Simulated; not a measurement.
# GaAs (F-43m): modes against uniaxial strain along [110]

Aim: how do the optical modes of GaAs (F-43m) shift and split under this strain?

Main program and level: unnamed code; DFT PBE, scalar-relativistic, plane waves, PAW; PAW set soft_1.

### 1. The starting structure

The structure is cubic, space group F-43m (No. 216). The conventional cell has a = 5.654 Å, b = 5.654 Å, c = 5.654 Å, α = 90.00°, β = 90.00°, γ = 90.00°. Nearest to Ga lie 4 As at 2.45 Å. As has 4 Ga at 2.45 Å nearest. Farther neighbours are not listed.

Coordinates:

```cif
data_structure
_symmetry_space_group_name_H-M 'F-43m'
_symmetry_Int_Tables_number 216
_cell_length_a 5.6537
_cell_length_b 5.6537
_cell_length_c 5.6537
_cell_angle_alpha 90.000
_cell_angle_beta 90.000
_cell_angle_gamma 90.000
_cell_volume 180.72
loop_
_atom_site_label
_atom_site_type_symbol
_atom_site_symmetry_multiplicity
_atom_site_Wyckoff_symbol
_atom_site_fract_x
_atom_site_fract_y
_atom_site_fract_z
_atom_site_occupancy
Ga1 Ga 4 a 0.00000 0.00000 0.00000 1
As1 As 4 c 0.25000 0.25000 0.25000 1
```

### 2. Relaxation

The cell and atoms are relaxed, since residual forces and stress would shift the frequencies.

input.yaml

```yaml
crystal:
  lattice:
    - [0.0, 2.82685, 2.82685]
    - [2.82685, 0.0, 2.82685]
    - [2.82685, 2.82685, 0.0]
  atoms:
    - { symbol: Ga, position: [0.0, 0.0, 0.0] }
    - { symbol: As, position: [0.75, 0.75, 0.75] }
kpoints:
  mp_grid: { grid: [12, 12, 12] }
hamiltonian:
  xc: pbe
  pseudopotentials: { kind: paw, paw: { folder: soft_1 } }
scf:
  occupations: { method: gaussian, width: 0.02 }
output:
  forces: true
  stress: true
  eigenvalues: true
  write_density: true
  write_potential: true
  elf: true
  volumetric_format: npy
relax:
  adjacent_minimum: "off"
  f_tol: 0.005
  max_steps: 80
  cell: { stress_tol: 0.05 }
```

Launch:

```bash
> dft run input.yaml --threads 4 --pin off --max-ram 10240MiB --backend cpu --events-out ev --progress --plain --runs-dir out
```

Numbers of over 12 decimals in the logs are rounded to 6 here.

What it wrote:

```text
Engine: dft, aarch64-unknown-linux-gnu
Pseudopotentials: kind: paw
Pseudopotential: Ga, paw, valence charge 13, recommended cutoff 420 eV (normal), soft_1/Ga.paw
Pseudopotential: As, paw, valence charge 15, recommended cutoff 420 eV (normal), soft_1/As.paw
Functional definition: PBE
  parameter kappa = 0.804
  parameter beta = 0.066725
  exchange = pbe_x(kappa = kappa, mu = beta*pi^2/3)
  correlation = pbe_c(beta = beta)
Crystal: 2 atoms, lattice volume = 45.179 Å³
Basis set: ecut = 420 eV, 893 PW (Γ), exchange–correlation on 54×54×54 points (8 copies of the dense FFT grid, shifted against one another)
Bands: 18, of which v1, the nominal top of the filled ones, is band 14 counted from 1 (13 counted from 0)
Symmetry: 24 space group operations
Space group: F-43m (ITA 216), of the structure as read, at distance tolerance 3.6e-5 Å
k-points: 72 of 1728 (time reversal used)
Non-local potential: Ga, projectors of the file, l = 0: 2, l = 1: 2, l = 2: 3, l = 3: 1
Non-local potential: As, projectors of the file, l = 0: 2, l = 1: 2, l = 2: 3, l = 3: 1
PAW form: soft (Blöchl's): semilocal exchange-correlation on the pseudo side does not see the compensation charge
PAW one-centre angular grid: Ga, 590 points (default); XC on 64 Gauss nodes
PAW one-centre angular grid: As, 590 points (default); XC on 64 Gauss nodes
Initial density: superposition of atomic densities (chi_scale 0.1, normalization cell, long waves kept (reshape's long-wave potential 0.00 eV rms))
Initial wavefunctions: pseudopotential atomic-orbital guess
Functional: x = pbe(κ = 0.804, μ = 0.219515), c = pbe(β = 0.066725)
SCF iter   1: F=—  HF=-8639.935733 eV  |F-HF|=—  |Δ(HF+E_count)|=         —  Δρ=4.37e-2  dr2=4.80e-1  ethr=3.10e-3  ⟨swp⟩=6.0  Hψ=6211  notcnv=0
preconditioner: auto → none  [insulator: Δε(μ)=0.521 eV  Ē_g=15.729 eV  σ=0.020 eV  W_gap=1.00  n_scr=14 (ndim 8)  ℏωp=23.4 eV  f_vac=0.001  D(μ)=0.00/eV (n_scr^D=0)  ε∞_Penn≈3.2]
SCF iter   2: F=—  HF=-8639.864176 eV  |F-HF|=—  |Δ(HF+E_count)|=   7.16e-2  Δρ=1.87e-2  dr2=8.86e-2  ethr=1.72e-3  ⟨swp⟩=2.0  Hψ=2160  notcnv=0
SCF iter   3: F=—  HF=-8639.858655 eV  |F-HF|=—  |Δ(HF+E_count)|=   5.52e-3  Δρ=6.01e-3  dr2=9.40e-3  ethr=3.16e-4  ⟨swp⟩=2.1  Hψ=2252  notcnv=0
SCF iter   4: F=—  HF=-8639.850855 eV  |F-HF|=—  |Δ(HF+E_count)|=   7.80e-3  Δρ=9.09e-4  dr2=1.30e-4  ethr=3.36e-5  ⟨swp⟩=2.7  Hψ=2306  notcnv=0
SCF iter   5: F=—  HF=-8639.850944 eV  |F-HF|=—  |Δ(HF+E_count)|=   8.85e-5  Δρ=2.39e-4  dr2=1.88e-5  ethr=4.63e-7  ⟨swp⟩=2.0  Hψ=2304  notcnv=0
SCF iter   6: F=—  HF=-8639.850943 eV  |F-HF|=—  |Δ(HF+E_count)|=   4.78e-7  Δρ=6.93e-5  dr2=1.19e-6  ethr=6.73e-8  ⟨swp⟩=2.0  Hψ=2304  notcnv=0
SCF iter   7: F=-8639.850943 eV  HF=-8639.850943 eV  |F-HF|=2.23e-8  |Δ(HF+E_count)|=   1.64e-7  Δρ=1.07e-5  dr2=3.55e-8  ethr=3.57e-10  ⟨swp⟩=9.8  Hψ=11335  notcnv=0
SCF 1 converged in 7 iterations: F = -8639.850943 eV  dr2 = 3.55e-8
  Residual-converged pass: ⟨swp⟩=1.0  Hψ=1585  notcnv=0  max |occ|·‖R‖ = 7.1e-9 eV (tolerance 1.0e-8 eV)  dr2=3.55e-8  dr2_onsite=7.65e-8  max |Δocc| = 1.7e-83
  greatest PAW one-centre occupation: 0.999 electrons in one spin orbital (limit 2), on the As atom at site 1 (counted from 0), in its partial waves of l = 2
relax step   1: F+E_penalty+E_count = -8639.85094345 eV  Δ(F+E_penalty+E_count) = +0.000e0 eV  max|allowed force component| = 2.638e-18 eV/Å  Δτ_max = 0.0000 Å  P = +3.313 GPa  Ω = 45.179 Å³  (7 SCF iters, dr2 threshold 1.00e-7 eV, accepted)
Crystal: 2 atoms, lattice volume = 46.959 Å³
Basis set: ecut = 420 eV, 941 PW (Γ), exchange–correlation on 54×54×54 points (8 copies of the dense FFT grid, shifted against one another)
Initial density: handed on by an earlier stage of this run
Initial wavefunctions: those handed on with the density
iter 1 solved again at ethr=4.81e-6 eV; its pass at ethr=3.10e-3 eV (dr2=1.35e-3 eV) is discarded
SCF iter   1: F=—  HF=-8639.871805 eV  |F-HF|=—  |Δ(HF+E_count)|=         —  Δρ=1.65e-3  dr2=1.33e-3  ethr=4.81e-6  ⟨swp⟩=2.0  Hψ=8826  notcnv=0
preconditioner: auto → none  [insulator: Δε(μ)=0.236 eV  Ē_g=15.274 eV  σ=0.020 eV  W_gap=1.00  n_scr=14 (ndim 8)  ℏωp=23.0 eV  f_vac=0.101  D(μ)=0.00/eV (n_scr^D=0)  ε∞_Penn≈3.3]
SCF iter   2: F=—  HF=-8639.871809 eV  |F-HF|=—  |Δ(HF+E_count)|=   3.51e-6  Δρ=7.07e-4  dr2=2.27e-4  ethr=4.73e-6  ⟨swp⟩=2.0  Hψ=1944  notcnv=0
SCF iter   3: F=—  HF=-8639.871882 eV  |F-HF|=—  |Δ(HF+E_count)|=   7.28e-5  Δρ=2.23e-4  dr2=1.43e-5  ethr=8.12e-7  ⟨swp⟩=2.3  Hψ=2287  notcnv=0
SCF iter   4: F=—  HF=-8639.871868 eV  |F-HF|=—  |Δ(HF+E_count)|=   1.35e-5  Δρ=5.43e-5  dr2=9.56e-7  ethr=5.10e-8  ⟨swp⟩=2.0  Hψ=2304  notcnv=0
SCF iter   5: F=-8639.871869 eV  HF=-8639.871869 eV  |F-HF|=1.47e-7  |Δ(HF+E_count)|=   1.09e-6  Δρ=1.85e-5  dr2=1.89e-7  ethr=7.14e-10  ⟨swp⟩=10.8  Hψ=12175  notcnv=0
SCF 2 converged in 5 iterations: F = -8639.871869 eV  dr2 = 1.89e-7
  Residual-converged pass: ⟨swp⟩=1.0  Hψ=1588  notcnv=0  max |occ|·‖R‖ = 7.0e-9 eV (tolerance 1.0e-8 eV)  dr2=1.89e-7  dr2_onsite=1.91e-7  max |Δocc| = 4.3e-26
relax step   2: F+E_penalty+E_count = -8639.87186905 eV  Δ(F+E_penalty+E_count) = -2.093e-2 eV  max|allowed force component| = 4.536e-18 eV/Å  Δτ_max = 0.0000 Å  P = +0.617 GPa  Ω = 46.959 Å³  energy of the carried Pulay correction = -3.656e-4 eV  (5 SCF iters, dr2 threshold 2.00e-7 eV, accepted)
Crystal: 2 atoms, lattice volume = 47.386 Å³
iter 1 solved again at ethr=2.53e-7 eV; its pass at ethr=3.10e-3 eV (dr2=7.08e-5 eV) is discarded
SCF iter   1: F=—  HF=-8639.872669 eV  |F-HF|=—  |Δ(HF+E_count)|=         —  Δρ=3.91e-4  dr2=7.26e-5  ethr=2.53e-7  ⟨swp⟩=3.3  Hψ=8569  notcnv=0
preconditioner: auto → none  [insulator: Δε(μ)=0.168 eV  Ē_g=15.247 eV  σ=0.020 eV  W_gap=1.00  n_scr=14 (ndim 8)  ℏωp=22.9 eV  f_vac=0.097  D(μ)=0.00/eV (n_scr^D=0)  ε∞_Penn≈3.3]
SCF iter   2: F=—  HF=-8639.872667 eV  |F-HF|=—  |Δ(HF+E_count)|=   1.79e-6  Δρ=1.64e-4  dr2=1.25e-5  ethr=2.53e-7  ⟨swp⟩=2.0  Hψ=1944  notcnv=0
SCF iter   3: F=—  HF=-8639.872672 eV  |F-HF|=—  |Δ(HF+E_count)|=   4.78e-6  Δρ=6.26e-5  dr2=1.20e-6  ethr=4.45e-8  ⟨swp⟩=2.0  Hψ=1945  notcnv=0
SCF iter   4: F=-8639.872671 eV  HF=-8639.872671 eV  |F-HF|=5.31e-8  |Δ(HF+E_count)|=   7.40e-7  Δρ=1.34e-5  dr2=5.98e-8  ethr=7.14e-10  ⟨swp⟩=11.7  Hψ=12312  notcnv=0
SCF 3 converged in 4 iterations: F = -8639.872671 eV  dr2 = 5.98e-8
relax step   3: F+E_penalty+E_count = -8639.87267127 eV  Δ(F+E_penalty+E_count) = -8.022e-4 eV  max|allowed force component| = 4.789e-18 eV/Å  Δτ_max = 0.0000 Å  P = +0.052 GPa  Ω = 47.386 Å³  energy of the carried Pulay correction = -4.512e-4 eV  (4 SCF iters, dr2 threshold 2.00e-7 eV, accepted)
[...]
relax step   4: F+E_penalty+E_count = -8639.87267006 eV  Δ(F+E_penalty+E_count) = +1.207e-6 eV  max|allowed force component| = 9.035e-18 eV/Å  Δτ_max = 0.0000 Å  P = +0.001 GPa  Ω = 47.426 Å³  energy of the carried Pulay correction = -4.592e-4 eV  (4 SCF iters, dr2 threshold 6.82e-9 eV, accepted)
Basis set: ecut = 420 eV, 941 PW (Γ), exchange–correlation on 60×60×60 points (8 copies of the dense FFT grid, shifted against one another)
Initial wavefunctions: pseudopotential atomic-orbital guess (no wavefunctions were taken with the density)
iter 1 solved again at ethr=3.91e-7 eV; its pass at ethr=3.10e-3 eV (dr2=1.10e-4 eV) is discarded
SCF iter   1: F=—  HF=-8639.871148 eV  |F-HF|=—  |Δ(HF+E_count)|=         —  Δρ=3.97e-4  dr2=2.34e-6  ethr=3.91e-7  ⟨swp⟩=3.0  Hψ=9293  notcnv=0
preconditioner: auto → none  [insulator: Δε(μ)=0.162 eV  Ē_g=15.249 eV  σ=0.020 eV  W_gap=1.00  n_scr=14 (ndim 8)  ℏωp=22.9 eV  f_vac=0.093  D(μ)=0.00/eV (n_scr^D=0)  ε∞_Penn≈3.3]
SCF iter   2: F=—  HF=-8639.872645 eV  |F-HF|=—  |Δ(HF+E_count)|=   1.50e-3  Δρ=2.02e-4  dr2=8.57e-7  ethr=8.37e-9  ⟨swp⟩=2.0  Hψ=1950  notcnv=0
SCF iter   3: F=—  HF=-8639.873107 eV  |F-HF|=—  |Δ(HF+E_count)|=   4.61e-4  Δρ=4.37e-5  dr2=1.35e-7  ethr=3.06e-9  ⟨swp⟩=2.0  Hψ=1944  notcnv=0
SCF iter   4: F=—  HF=-8639.873128 eV  |F-HF|=—  |Δ(HF+E_count)|=   2.14e-5  Δρ=8.57e-6  dr2=7.49e-9  ethr=4.84e-10  ⟨swp⟩=2.0  Hψ=1944  notcnv=0
SCF iter   5: F=—  HF=-8639.873129 eV  |F-HF|=—  |Δ(HF+E_count)|=   6.13e-7  Δρ=9.84e-7  dr2=2.31e-10  ethr=2.67e-11  ⟨swp⟩=2.0  Hψ=1944  notcnv=0
SCF iter   6: F=-8639.873129 eV  HF=-8639.873129 eV  |F-HF|=6.00e-11  |Δ(HF+E_count)|=   6.19e-9  Δρ=1.97e-7  dr2=1.50e-11  ethr=1.00e-12  ⟨swp⟩=4.0  Hψ=6113  notcnv=0
SCF 5 converged in 6 iterations: F = -8639.873129 eV  dr2 = 1.50e-11
relax step   5: F+E_penalty+E_count = -8639.87312884 eV  Δ(F+E_penalty+E_count) = -4.588e-4 eV  max|allowed force component| = 9.017e-18 eV/Å  Δτ_max = 0.0000 Å  P = +0.001 GPa  Ω = 47.426 Å³  stress off target by 8.47e-4 GPa  SCF on the basis re-selected at this cell (its energy is not comparable with the rows above)  (6 SCF iters)
basis re-selected at this cell: Δ(F+E_penalty+E_count) = -4.588e-4 eV, ΔP = -0.000 GPa vs the last step (what re-selecting the basis moved, of the pressure what is left beyond the Pulay correction that the steps carried, after the strain that the cell walked since its last selection, with what the two solves' SCF thresholds leave and, on support functions, any second-order correction that the steps lacked; it is no measure of the basis error at this ecutwfc). The dense FFT grid was sized anew with the basis: this SCF ran on 30×30×30 points, the steps before it on 27×27×27, so part of this shift can come from that change (see relax.cell in the input reference). [rest of the remark cut]
SCF converged after 6 iterations
Free energy (F): -8639.873129 eV
Harris-Foulkes:  -8639.873129 eV  (|F-HF|=6.00e-11)
Internal energy: -8639.873129 eV  (E = F + TS)
E sigma→0 (E₀):  -8639.873129 eV
Fermi energy:    7.374947 eV
--- Per-component energies (eV) ---
  E_band       = -334.453525
  E_kinetic    = 208.616799
  E_local      = -3728.551953  (includes V_loc(G=0)·N_el)
  E_nonlocal   = -486.473316
  E_hartree    = 2159.992160
  E_xc         = -133.350007
  E_vxc        = -129.210230  (∫ρ·V_xc dr)
  E_paw        = -4004.680578  (= ΣΔE_a)
  E_vpaw       = -518.818861  (= ΣTr[D̂ρ^β])
  E_aug_tail   = -0.000233  (compensation charges beyond the density's cutoff)
  E_ewald      = -2655.426001
  E_smearing   = -0.000000  (= −TS)
  E_closure    = 0.000000  (closes the sum)
  Σ components = -8639.873129   (vs F -8639.873129, Δ=0.00e0)
--- Forces (eV/Å), atoms counted from 1 ---
  atom   1  Ga    -0.00000000    -0.00000000    -0.00000000
  atom   2  As     0.00000000     0.00000000     0.00000000
  max |Σ_I F_I| component: 1.48e-17 eV/Å
--- Stress (GPa, compression-positive) ---
        0.000847       0.000000       0.000000
       -0.000000       0.000847       0.000000
        0.000000       0.000000       0.000847
  P = ⅓ Tr σ = 0.0008 GPa (0.008 kbar)
--- Band table (eV; the first three rows and the last of 72) ---
  k-point 0: bands = [... 10 lower, -5.0960, 7.2929, 7.2929, 7.2929, 7.4543, 11.0194, 11.0194, 11.0194]
  k-point 1: bands = [... 10 lower, -5.0199, 6.0126, 7.1884, 7.1884, 8.4032, 11.1447, 11.1773, 11.1773]
  k-point 2: bands = [... 10 lower, -4.7982, 4.5938, 6.9405, 6.9405, 8.7317, 11.5350, 11.5350, 11.8328]
  k-point 71: bands = [... 10 lower, -2.7578, 0.8730, 3.9856, 4.1772, 11.6894, 11.9908, 12.5541, 13.3222]
--- Relaxed structure (4 steps of the walk, 4 accepted, 1 SCFs on fresh bases) ---
  F+E_penalty+E_count = -8639.87312884 eV   max|allowed force component| = 9.017e-18 eV/Å   (the final SCF, on the basis selected at the relaxed cell)
  cell:  # Å, volume = 47.4256 Å³
    - [0, 2.872947, 2.872947]
    - [2.872947, 0, 2.872947]
    - [2.872947, 2.872947, 0]
  atoms:
    - { symbol: Ga, position: [0, 0, 0] }
    - { symbol: As, position: [0.750000, 0.750000, 0.750000] }
```

Wall time 9.5 s (4 threads of Arm Neoverse V1, shared host); peak memory 0.44 GiB; 36 s of CPU time.

The steps of the relaxation:

```csv
step,energy less that of the first step (eV),largest force component (eV/Å),pressure (GPa),volume (Å³)
1,0.0000,0.0000,3.31,45.18
2,-0.0209,0.0000,0.62,46.96
3,-0.0217,0.0000,0.05,47.39
4,-0.0217,0.0000,0.00,47.43
5*,-0.0222,0.0000,0.00,47.43
```

Relaxation steps marked * repeat the geometry before them on a plane-wave basis chosen anew for their cell, so energy and pressure can jump there.

Forces are held to the 24 operations that the run works with; a distortion that breaks them can't arise in this run.

| conventional cell, symmetrised | before | after | change |
| --- | --- | --- | --- |
| a (Å) | 5.654 | 5.746 | +1.6 % |
| b (Å) | 5.654 | 5.746 | +1.6 % |
| c (Å) | 5.654 | 5.746 | +1.6 % |
| volume (Å³/atom) | 22.59 | 23.71 | +5.0 % |

Final coordinates:

```cif
data_structure
_symmetry_space_group_name_H-M 'P 1'
_symmetry_Int_Tables_number 1
_cell_length_a 4.0630
_cell_length_b 4.0630
_cell_length_c 4.0630
_cell_angle_alpha 60.000
_cell_angle_beta 60.000
_cell_angle_gamma 60.000
_cell_volume 47.43
loop_
_atom_site_label
_atom_site_type_symbol
_atom_site_fract_x
_atom_site_fract_y
_atom_site_fract_z
_atom_site_occupancy
Ga1 Ga 0.00000 0.00000 0.00000 1
As2 As 0.75000 0.75000 0.75000 1
```

Numbers from this step:

* pressure: 8.47e-4 GPa
* gap on the k-mesh: 0.1614 eV
* volume per atom: 23.71 Å³

Valence density in the ac plane of a cell with a along [110], b along [-110] and c along [001] of the cube at fractional y = 0.000, with atoms of Ga and As within 0.2 Å of it. It is the smooth field of the valence electrons, not physical close to the nuclei.

Ten steps, logarithmic in the rise over the least value, from '0' (0 e/Å³) to '9' (36 e/Å³), each cell a mean:
```
85200000025873100000137
42100000012431000000013
11000000001110000000001
00000000000000000000000
00000000000000000000000
00000000000000000000000
00000000000000000000000
00000000000000000000000
00000110000000001110000
00011221100000012221000
00013663100000125752100
00126995210000138983100
01125885211001137973110
21112442111221123432112
64111111124652111111125
96210000126984110001148
```
Columns run along a (8.1 Å), rows up along c (5.7 Å), edges of the conventional cell, whose origin can differ from the input's. Atoms in or near the plane, at fractional coordinates: Ga at (0.50, 0.00), Ga at (0.00, 0.00), As at (0.75, 0.25), As at (0.25, 0.25).

ELF in the ac plane of a cell with a along [110], b along [-110] and c along [001] of the cube at fractional y = 0.000, with atoms of Ga and As within 0.2 Å of it. It is the smooth field of the valence electrons, not physical close to the nuclei.

Values, 9 rows by 16 columns, each cell a mean:
```
0.10 0.23 0.26 0.21 0.19 0.26 0.25 0.13 0.10 0.23 0.26 0.21 0.19 0.26 0.25 0.13
0.26 0.24 0.13 0.04 0.03 0.09 0.21 0.26 0.26 0.24 0.13 0.04 0.03 0.09 0.21 0.26
0.15 0.10 0.04 0.02 0.02 0.03 0.08 0.14 0.15 0.10 0.04 0.02 0.02 0.03 0.08 0.14
0.03 0.03 0.04 0.09 0.11 0.06 0.03 0.03 0.03 0.03 0.04 0.09 0.11 0.06 0.03 0.03
0.02 0.08 0.28 0.48 0.51 0.36 0.13 0.02 0.02 0.08 0.28 0.48 0.51 0.36 0.13 0.02
0.07 0.31 0.56 0.55 0.52 0.58 0.42 0.12 0.07 0.31 0.56 0.55 0.52 0.58 0.42 0.12
0.25 0.56 0.63 0.23 0.14 0.53 0.63 0.33 0.25 0.56 0.63 0.23 0.14 0.53 0.63 0.33
0.25 0.49 0.74 0.51 0.43 0.70 0.61 0.30 0.25 0.49 0.74 0.51 0.43 0.70 0.61 0.30
0.08 0.23 0.53 0.62 0.60 0.61 0.32 0.08 0.08 0.23 0.53 0.62 0.60 0.61 0.32 0.08
```
Columns run along a (8.1 Å), rows up along c (5.7 Å), edges of the conventional cell, whose origin can differ from the input's. Atoms in or near the plane, at fractional coordinates: Ga at (0.50, 0.00), Ga at (0.00, 0.00), As at (0.75, 0.25), As at (0.25, 0.25).

Electrostatic potential energy in the ac plane of a cell with a along [110], b along [-110] and c along [001] of the cube at fractional y = 0.000, with atoms of Ga and As within 0.2 Å of it. With pseudopotentials it is smooth inside the atoms' cores, unlike the true potential.

Ten even steps from '_' (-8 eV) to '@' (41 eV), each cell a mean:
```
@@**..::--------::..**@@%%::..----------..--%%
--....------------....--::..::----------::..::
..::::------------::......::--------------::..
----------------------------------------------
----------------------------------------------
----------------------------------------------
----------------------------------------------
----------------------------------------------
----------::::------------------::::::--------
------::________::------------..______..------
------____----__..----------::__..--..__::----
----::__::%%%%::__::--------..__++@@++__..----
::::::__..****..__::::::::::..__==##==__..::::
....::..________..::........::____..____::....
##--..::......::::..--##++....::..__..::....**
@@##..::--------::..##@@@@--..--------::..--@@
```
Columns run along a (8.1 Å; values clipped at the 3rd and 97th percentile), rows up along c (5.7 Å), edges of the conventional cell, whose origin can differ from the input's. Atoms in or near the plane, at fractional coordinates: Ga at (0.50, 0.00), Ga at (0.00, 0.00), As at (0.75, 0.25), As at (0.25, 0.25).

In this step the volume went from 22.59 to 23.71 Å³/atom.

(Part 1 of 3 ends here.)

[Logs are printed without paths, hosts, clocks, repeated set-up lines and the standing remarks that a program may print on its own settings, such as how far it seeks lower states.]

[Hosts, paths, dates, database ids (printed as entryN), source tags and the programs' standing remarks are cut or masked in the printed files.]
